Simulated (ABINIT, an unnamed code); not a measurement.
## AlP (F-43m): G0W0 with ABINIT, start to end

Wanted: ground state, empty states, screening and self-energy for AlP (F-43m).

Calculated with ABINIT 10.8.3; PBE and many-body steps on it, plane waves.

## (1) The starting structure

It takes space group F-43m (No. 216, cubic). Conventional cell: a = 5.473 Å, b = 5.473 Å, c = 5.473 Å, α = 90.00°, β = 90.00°, γ = 90.00°. Nearest to Al lie 4 P at 2.37 Å. Nearest to P lie 4 Al at 2.37 Å. Farther neighbours are not listed.

The cell and positions are those that the Materials Project relaxed with its own functionals (PBE, PBE+U or r2SCAN), kept fixed.

## (2) Ground state

This step: ABINIT 10.8.3; DFT, PBE, plane waves, norm-conserving pseudopotentials.

The ground-state density comes first.

run.abi reads:

```
acell 3*1.0 Angstrom
rprim 
  -0.000000000000 2.736483713000 2.736483713000
  2.736483713000 -0.000000000000 2.736483713000
  2.736483713000 2.736483713000 -0.000000000000
ntypat 2
znucl 13 15
natom 2
typat 1 2
xred 
  0.000000000000 0.000000000000 0.000000000000
  0.750000000000 0.750000000000 0.750000000000
pp_dirpath "pseudos"
pseudos "Al.upf, P.upf"
ecut 18
ngkpt 6 6 6
nshiftk 1
shiftk 0 0 0
kptopt 1
chksymbreak 0
nband 9
occopt 1
tolvrs 1e-10
nstep 60
prtwf 0
optforces 0
optstress 0
indata_prefix "in"
outdata_prefix "out"
tmpdata_prefix "tmp"
```

Run with:

```
$ OMP_NUM_THREADS=1 mpirun -n 4 abinit run.abi > log
```

Numbers of over 12 decimals in the logs are rounded to 6 here.

Output:

```text
.Version 10.8.3 of ABINIT. v10.8.2 released Aug 2026.

 Symmetries : space group F-4 3 m (#216); Bravais cF (face-center cubic)
================================================================================
 Values of the parameters that define the memory need of the present run
     intxc =       0    ionmov =       0      iscf =       7    lmnmax =       6
     lnmax =       6     mgfft =      30  mpssoang =       3    mqgrid =    3001
     natom =       2  nloc_mem =       1    nspden =       1   nspinor =       1
    nsppol =       1      nsym =      24    n1xccc =    2501    ntypat =       2
    occopt =       1   xclevel =       2
-    mband =           9        mffmem =           1         mkmem =           4
       mpw =        1018          nfft =       27000          nkpt =          16
================================================================================
  Rough estimation (10% accuracy) of disk space for files :
================================================================================

--------------------------------------------------------------------------------
------------- Echo of variables that govern the present computation ------------
--------------------------------------------------------------------------------
 -outvars: echo values of preprocessed input variables --------
            acell      1.8897261259E+00  1.8897261259E+00  1.8897261259E+00 Bohr

      chksymbreak           0
             ecut      1.80000000E+01 Hartree
-          fftalg         312

              ixc     -101130
              kpt      0.00000000E+00  0.00000000E+00  0.00000000E+00
                       1.66666667E-01  0.00000000E+00  0.00000000E+00
                       3.33333333E-01  0.00000000E+00  0.00000000E+00
                       5.00000000E-01  0.00000000E+00  0.00000000E+00
                       1.66666667E-01  1.66666667E-01  0.00000000E+00
                       3.33333333E-01  1.66666667E-01  0.00000000E+00
                       5.00000000E-01  1.66666667E-01  0.00000000E+00
                      -3.33333333E-01  1.66666667E-01  0.00000000E+00
                      -1.66666667E-01  1.66666667E-01  0.00000000E+00
   [... 5 further rows ...]
                      -3.33333333E-01  3.33333333E-01  1.66666667E-01
                      -3.33333333E-01  5.00000000E-01  1.66666667E-01
         kptrlatt        6    0    0      0    6    0      0    0    6
          kptrlen      4.38791275E+01
P           mkmem           4
            natom           2
            nband           9
            ngfft          30      30      30
             nkpt          16
            nstep          60
             nsym          24
           ntypat           2
              occ      2.000000  2.000000  2.000000  2.000000  0.000000  0.000000
[...]
optforces           0
        optstress           0
            prtwf           0
            rprim     -0.0000000000E+00  2.7364837130E+00  2.7364837130E+00
[...]
spgroup         216

           tolvrs      1.00000000E-10

             xred      0.0000000000E+00  0.0000000000E+00  0.0000000000E+00
[...]
znucl       13.00000   15.00000

================================================================================

 chkinp: Checking input parameters for consistency.

================================================================================
== DATASET  1 ==================================================================
-   mpi_nproc: 4, omp_nthreads: 1 (-1 if OMP is not activated)

--- !DatasetInfo
iteration_state: {dtset: 1, }
dimensions: {natom: 2, nkpt: 16, mband: 9, nsppol: 1, nspinor: 1, nspden: 1, mpw: 1018, }
cutoff_energies: {ecut:  18.0, pawecutdg:  -1.0, }
electrons: {nelect:   8.00000000E+00, charge:   0.00000000E+00, occopt:   1.00000000E+00, tsmear:   1.00000000E-02, }

 Real(R)+Recip(G) space primitive vectors, cartesian coordinates (Bohr,Bohr^-1):
 R(1)=  0.0000000  5.1712048  5.1712048  G(1)= -0.0966893  0.0966893  0.0966893
 R(2)=  5.1712048  0.0000000  5.1712048  G(2)=  0.0966893 -0.0966893  0.0966893
 R(3)=  5.1712048  5.1712048  0.0000000  G(3)=  0.0966893  0.0966893 -0.0966893
 Unit cell volume ucvol=  2.7657008E+02 bohr^3
 Angles (23,13,12)=  6.00000000E+01  6.00000000E+01  6.00000000E+01 degrees

 getcut: wavevector=  0.0000  0.0000  0.0000  ngfft=  30  30  30
         ecut(hartree)=     18.000   => boxcut(ratio)=   2.15028

--- Pseudopotential description ------------------------------------------------
- Al Generated using ONCVPSP code by D. R. Hamann
- 13.00000   3.00000  171031                  znucl, zion, pspdat
12 -101130 2 -1 1876                          pspcod,pspxc,lmax,lloc,mmax
     nproj     2     2     2
  pspatm : epsatm=    4.08140545
         --- l  ekb(1:nproj) -->
[...]
pspatm: atomic psp has been read  and splines computed

- P Generated using ONCVPSP code by D. R. Hamann
- 15.00000   5.00000  171031                  znucl, zion, pspdat
12 -101130 2 -1 1298                          pspcod,pspxc,lmax,lloc,mmax
     nproj     2     2     2
  pspatm : epsatm=    8.05910421
         --- l  ekb(1:nproj) -->
[...]
2   -3.154982   -0.827415
 pspatm: atomic psp has been read  and splines computed

   9.71240773E+01                                ecore*ucvol(ha*bohr**3)
--------------------------------------------------------------------------------

_setup2: Arith. and geom. avg. npw (full set) are    1007.847    1007.817

================================================================================

--- !BeginCycle
iteration_state: {dtset: 1, }
solver: {iscf: 7, nstep: 60, nline: 4, wfoptalg: 0, }
tolerances: {tolvrs: 1.00E-10, }

     iter   Etot(hartree)      deltaE(h)  residm     vres2
 ETOT  1  -9.271595    -9.272E+00 2.919E-02 3.310E+01
 ETOT  2  -9.287812    -1.622E-02 1.366E-03 1.595E+00
 ETOT  3  -9.288314    -5.019E-04 4.951E-04 1.189E-02
 ETOT  4  -9.288316    -1.892E-06 6.503E-05 9.839E-04
 ETOT  5  -9.288316    -1.088E-07 3.692E-05 4.285E-05
 ETOT  6  -9.288316    -3.505E-09 8.084E-05 2.728E-07
 ETOT  7  -9.288316    -2.051E-11 1.120E-05 4.872E-09
 ETOT  8  -9.288316    -3.801E-13 9.513E-05 2.872E-10
 ETOT  9  -9.288316     3.553E-15 1.164E-05 5.557E-12

 At SCF step    9       vres2   =  5.56E-12 < tolvrs=  1.00E-10 =>converged.

--- !ResultsGS
iteration_state: {dtset: 1, }
comment   : Summary of ground state results
lattice_vectors:
- [ -0.0000000,   5.1712048,   5.1712048, ]
- [  5.1712048,  -0.0000000,   5.1712048, ]
- [  5.1712048,   5.1712048,  -0.0000000, ]
lattice_lengths: [   7.31319,    7.31319,    7.31319, ]
lattice_angles: [ 60.000,  60.000,  60.000, ] # degrees, (23, 13, 12)
lattice_volume:   2.7657008E+02
convergence: {deltae:  3.553E-15, res2:  5.557E-12, residm:  1.164E-05, diffor:  0.000E+00, }
etotal    :  -9.28831606E+00
entropy   :   0.00000000E+00
fermie    :   1.38700352E-01
cartesian_stress_tensor: null
pressure_GPa: null
xred      :
- [  0.0000E+00,   0.0000E+00,   0.0000E+00, Al]
- [  7.5000E-01,   7.5000E-01,   7.5000E-01,  P]
cartesian_forces: null
force_length_stats: {min: null, max: null, mean: null, }

 Integrated electronic density in atomic spheres:
 ------------------------------------------------
 Atom  Sphere_radius  Integrated_density
    1        2.00000          0.92277139
    2        2.00000          2.87110995
================================================================================

 ----iterations are completed or convergence reached----

 Mean square residual over all n,k,spin=   13.520E-08; max=  11.636E-06
 reduced coordinates (array xred) for    2 atoms
       0.000000000000      0.000000000000      0.000000000000
       0.750000000000      0.750000000000      0.750000000000
 rms dE/dt=  0.0000E+00; max dE/dt=  0.0000E+00; dE/dt below (all hartree)
    1       0.000000000000      0.000000000000      0.000000000000
    2       0.000000000000      0.000000000000      0.000000000000

 cartesian coordinates (angstrom) at end:
    1      0.000000     0.000000     0.000000
    2      4.104726     4.104726     4.104726
 length scales=  1.889726125908  1.889726125908  1.889726125908 bohr
              =  1.000000000000  1.000000000000  1.000000000000 angstroms
 prteigrs : about to open file out_EIG
 Fermi (or HOMO) energy (hartree) =   0.13870   Average Vxc (hartree)=  -0.33197
 Eigenvalues (hartree) for nkpt=  16  k points:
 kpt#   1, nband=  9, wtk=  0.00463, kpt=  0.0000  0.0000  0.0000 (reduced coord)
  -0.28277    0.13870    0.13870    0.13870    0.25714    0.30584    0.30584    0.30584
   0.46234
 prteigrs : prtvol=0 or 1, do not print more k-points.

--- !EnergyTerms
iteration_state     : {dtset: 1, }
comment             : Components of total free energy in Hartree
kinetic             :  3.38843243021804E+00
hartree             :  9.28254926937726E-01
xc                  : -3.14767749432596E+00
Ewald energy        : -8.69929725170264E+00
psp_core            :  3.51173475061541E-01
local_psp           : -3.51365468136577E+00
non_local_psp       :  1.40445253810723E+00
total_energy        : -9.28831605706985E+00
total_energy_eV     : -2.52747955803675E+02
band_energy         : -1.92329698213352E-01

== END DATASET(S) ==============================================================
================================================================================

 -outvars: echo values of variables after computation  --------
           etotal     -9.2883160571E+00
            nband           9
             nkpt          16
          spgroup         216
 [... the other variables as echoed above ...]

 Calculation completed.
```

Run time: 3.7 s. Hardware: 4 MPI ranks of Intel Xeon 6975P-C (Granite Rapids), shared host; peak memory 0.28 GiB.

Numbers from this step:

```
total energy               : -252.7480 eV
gap                        : 1.588 eV
k of the valence top       : 0, 0, 0
k of the conduction bottom : 0.5, 0.5, 0
least direct gap           : 3.223 eV
```

The gap is indirect, with the least direct gap 1.64 eV higher.

(Continued in part 2 of 3.)

[Paths, hosts, dates, memory and timing lines, banners, echoed tables and standing remarks are left out of the program output.]

[Logs are printed without paths, hosts, clocks, repeated set-up lines and the standing remarks that a program may print on its own settings, such as how far it seeks lower states.]

[Runs of the session that timed out or met a known fault of the program may be left out.]

[Hosts, paths, dates, database ids (printed as entryN), source tags and the programs' standing remarks are cut or masked in the printed files.]

[G0W0 gaps are taken among the corrected bands and points alone; a level outside them can change the order at an edge.]

[Where the unnamed code stands beside ABINIT at settings called matched, ABINIT's density can come from a denser mesh and the files from another edition; pairs whose starting gaps differed by over 0.03 eV were left out, so agreement reads better than it is.]
